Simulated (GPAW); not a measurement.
# Se K-edge XANES of MgSe (F-43m), part 2 of 2

What does one-electron theory with a core hole give for the Se K edge of MgSe (F-43m)?

GPAW 26.7.0; X-ray absorption from dipole matrix elements to empty bands, plane-wave PAW LDA.

So far. Step 3 (Spectrum without a core hole, Se atom 1): Main maxima below 30 eV (height): 5.8 eV (1.57), 14.2 eV (1.21), 18.4 eV (1.19) and 23.6 eV (1.17). A K edge sees empty p states on the absorber. Step 5 (Spectrum with FCH, Se atom 1): Main maxima below 30 eV (height): 5.6 eV (1.65), 14.0 eV (1.16), 17.8 eV (1.15) and 22.6 eV (1.09). 

## Step 9: Spectrum with FCH, Se atom 1

Another set-up is tried: mixing parameter to 0.9 and limit of SCF steps to 70.

The input, xas.py:

```python
import numpy as np
from ase import Atoms
from ase.parallel import parprint, paropen
from gpaw import GPAW, PW, FermiDirac, Mixer, MixerDif, setup_paths
from gpaw.test import gen
setup_paths.insert(0, '.')
gen('Se', name='fch1s', xcname='LDA', corehole=(1, 0, 1), write_xml=True)
from gpaw.mpi import world
world.barrier()

atoms = Atoms('Se4Mg4',
    cell=[[0, 0, 5.93785539],
     [5.93785539, 0, 0],
     [0, 5.93785539, 0]],
    scaled_positions=[[0.75, 0.75, 0.75],
     [0.75, 0.25, 0.25],
     [0.25, 0.25, 0.75],
     [0.25, 0.75, 0.25],
     [0, 0, 0],
     [0, 0.5, 0.5],
     [0.5, 0.5, 0],
     [0.5, 0, 0.5]],
    pbc=True)
atoms.calc = calc = GPAW(legacy_gpaw=True, mode=PW(430, force_complex_dtype=True), xc='LDA', setups={0: 'fch1s'},
    kpts={'size': (3, 3, 3), 'gamma': True}, occupations=FermiDirac(0.02),
    charge=0, mixer=Mixer(0.9, 5, 50), maxiter=70,
    convergence={'density': 0.0001, 'eigenstates': 1e-6}, txt='scf.txt')
energy = atoms.get_potential_energy() + calc.get_reference_energy()
ef = calc.get_fermi_level()
out = dict(energy=energy, fermi=ef, forces=atoms.get_forces().tolist())
parprint(f'all-electron energy {energy:.4f} eV, Fermi level {ef:.4f} eV')
ev = np.array([[calc.get_eigenvalues(k, s) for k in range(len(calc.get_ibz_k_points()))] for s in range(calc.get_number_of_spins())])
out['homo'], out['lumo'], out['counts'] = ev[ev < ef].max(), ev[ev > ef].min(), sorted(set((ev < ef).sum((0, 2)).tolist()))
out['filled'] = (ev[:, 0] < ef).sum(1).tolist()

from ase.units import Ha
from gpaw.xas import dipole_matrix_elements
nb = int(calc.get_number_of_electrons() / 2) + 127
top, nb = nb, nb + 8 + nb // 12
nscf = calc.fixed_density(kpts={'size': (2, 2, 2), 'gamma': True}, nbands=nb,
    convergence={'bands': top, 'eigenstates': 5e-3}, maxiter=60, txt='nscf.txt')
cell = atoms.cell.array
ops = [cell.T @ U.T @ np.linalg.inv(cell.T) for U in nscf.wfs.kd.symmetry.op_scc]
filled = [32]  # bands filled in the ground state, by spin
E = np.arange(-6, 34, 0.1)
fwhm = np.interp(E, [4, 25], [2.33, 3.5])
Y, X, zero, highest = 0, 0, 1e9, 1e9
for spin in range(nscf.get_number_of_spins()):
    wfs = nscf.wfs
    mine = wfs.bd.get_slice()  # this rank's bands
    A = dipole_matrix_elements(wfs.setups[0])
    eps = np.zeros((wfs.kd.nibzkpts, nb))
    d = np.zeros((3, A.shape[1], wfs.kd.nibzkpts, nb), complex)
    for kpt in wfs.kpt_u:
        if kpt.s == spin and 0 in kpt.P_ani:
            eps[kpt.k, mine] = kpt.eps_n * Ha
            d[:, :, kpt.k, mine] = (kpt.weight * wfs.nspins / 2) ** 0.5 * np.inner(A, kpt.P_ani[0])
    world.sum(eps)
    world.sum(d)
    T = np.einsum('amkn,bmkn->abkn', d, d.conj()).real
    T = sum(np.einsum('ai,ijkn,bj->abkn', R, T, R) for R in ops) / len(ops)
    empty = np.ones_like(eps, bool) & (np.arange(nb) >= filled[spin])
    zero, highest = min(zero, eps[empty].min()), min(highest, eps[:, top - 1].min())
    lines = [(eps, T, empty)] if spin == 0 else lines + [(eps, T, empty)]
for eps, T, empty in lines:
    f = np.einsum('aakn->akn', T).reshape(3, -1)
    x = eps.ravel() - zero
    w = np.interp(x, E, fwhm) / 2.35482
    g = np.exp(-0.5 * ((E[:, None] - x) / w) ** 2) / (w * (2 * np.pi) ** 0.5)
    Y = Y + (f * empty.ravel()) @ g.T
    X = X + (f * ~empty.ravel()) @ g.T
out.update(E=E.round(2).tolist(), xas=Y.tolist(), xes=X.tolist(), zero=zero, valid=highest - zero, nk=len(eps), nb=nb)
for i in range(0, len(E), 10):
    parprint(f'{E[i]:7.2f}', *(f'{v:10.3e}' for v in Y[:, i]))
import json
with paropen('out.json', 'w') as f:
    json.dump(out, f)
```

Run with:

```
> OMP_NUM_THREADS=1 mpirun -n 4 gpaw python xas.py
```

The job ended after 12 s (4 MPI ranks of Intel Xeon 6975P-C (Granite Rapids), shared host; peak memory 0.28 GiB).

The risk here was that the mixing parameter is far too large, yet the run reaches the same energy as before to within 5 meV: the setting changed the path, not the result.

This run also has another mesh (2×2×2 against 3×3×3), so part of the 28 % r.m.s. difference comes from the mesh. Another feature, at 16.0 eV (1.72), becomes the highest below 24 eV; the one at 5.6 eV (1.65) is now at 4.4 eV (1.72).

## Step 10: With and without the hole

Both curves are counted from their own zero, so only the shift of weight within the empty states shows.

```csv
E (eV),no hole,FCH
-2.0,0.00,0.00
-1.0,0.01,0.01
0.0,0.06,0.06
1.0,0.25,0.27
2.0,0.61,0.66
3.0,0.97,1.08
4.0,1.21,1.39
5.0,1.46,1.60
6.0,1.56,1.60
7.0,1.32,1.18
8.0,1.06,0.84
9.0,0.89,0.73
10.0,0.80,0.73
11.0,0.77,0.79
12.0,0.81,0.92
13.0,1.00,1.09
14.0,1.20,1.16
15.0,1.13,1.08
16.0,0.96,1.00
17.0,1.01,1.09
18.0,1.17,1.15
19.0,1.17,1.03
20.0,0.99,0.89
21.0,0.87,0.92
22.0,0.97,1.05
23.0,1.14,1.08
24.0,1.15,0.94
25.0,0.98,0.78
26.0,0.77,0.67
27.0,0.63,0.63
28.0,0.61,0.64
29.0,0.64,0.66
30.0,0.68,0.67
31.0,0.68,0.68
32.0,0.65,0.70
```

With each curve scaled to its own mean, the area from −2 to 6 eV with the hole is 5.9 against 5.4, and the centre of weight from −1 to 20 eV moves by -0.2 eV (first and strongest maxima below 20 eV: 5.8 eV (1.57), 14.2 eV (1.21) and 18.4 eV (1.19) without the hole, 5.6 eV (1.65), 14.0 eV (1.16) and 17.8 eV (1.15) with it), a small effect on these measures.

## Step 11: What came out

| Quantity | Value |
| --- | --- |
| absorber and edge | Se K, atom 1 of the ground-state input (counted from 1) |
| surroundings | 4 Mg at 2.57 Å (tetrahedral, site symmetry -43m) |
| highest intensity below 24 eV | 5.6 eV above the zero, height 1.65 |

In words: The Se K edge of atom 1, with 4 Mg at 2.57 Å (tetrahedral, site symmetry -43m), has its highest intensity of the first 24 eV at 5.6 eV above the zero, 1.7 times the mean level of the first 20 eV (Gaussian full width 2.33 eV up to 4 eV, rising linearly to 3.5 eV at 25 eV). With each curve scaled to its own mean, the area from −2 to 6 eV with the hole is 5.9 against 5.4, and the centre of weight from −1 to 20 eV moves by -0.2 eV (first and strongest maxima below 20 eV: 5.8 eV (1.57), 14.2 eV (1.21) and 18.4 eV (1.19) without the hole, 5.6 eV (1.65), 14.0 eV (1.16) and 17.8 eV (1.15) with it), a small effect on these measures. A cell with holes 4.2 Å apart changes the curve by 6 % r.m.s. (6 % after the best shift). The script folds with a Gaussian, whereas the core hole's own line is a Lorentzian, so the onset is too steep and the first peak too high. The holes are only 5.9 Å apart, so the shape is probably not converged with cell size; no larger cell was run here. The mesh is coarse (0.35 Å⁻¹ between points), so small maxima may be mesh ripples. The structure is a computed Materials Project entry and may be a hypothetical form.

[Logs are printed without paths, hosts, clocks, repeated set-up lines and the standing remarks that a program may print on its own settings, such as how far it seeks lower states.]

[Hosts, paths, dates, database ids (printed as entryN), source tags and the programs' standing remarks are cut or masked in the printed files.]

[Lists of maxima count a maximum above −3 eV only where it reaches 4 % of the highest in the window and stands out from its surroundings by 2 % of it (1.5 % where it reaches 55 %); shoulders and weaker maxima are passed over, and of the rest the first, up to two pre-edge ones and the few strongest are named.]
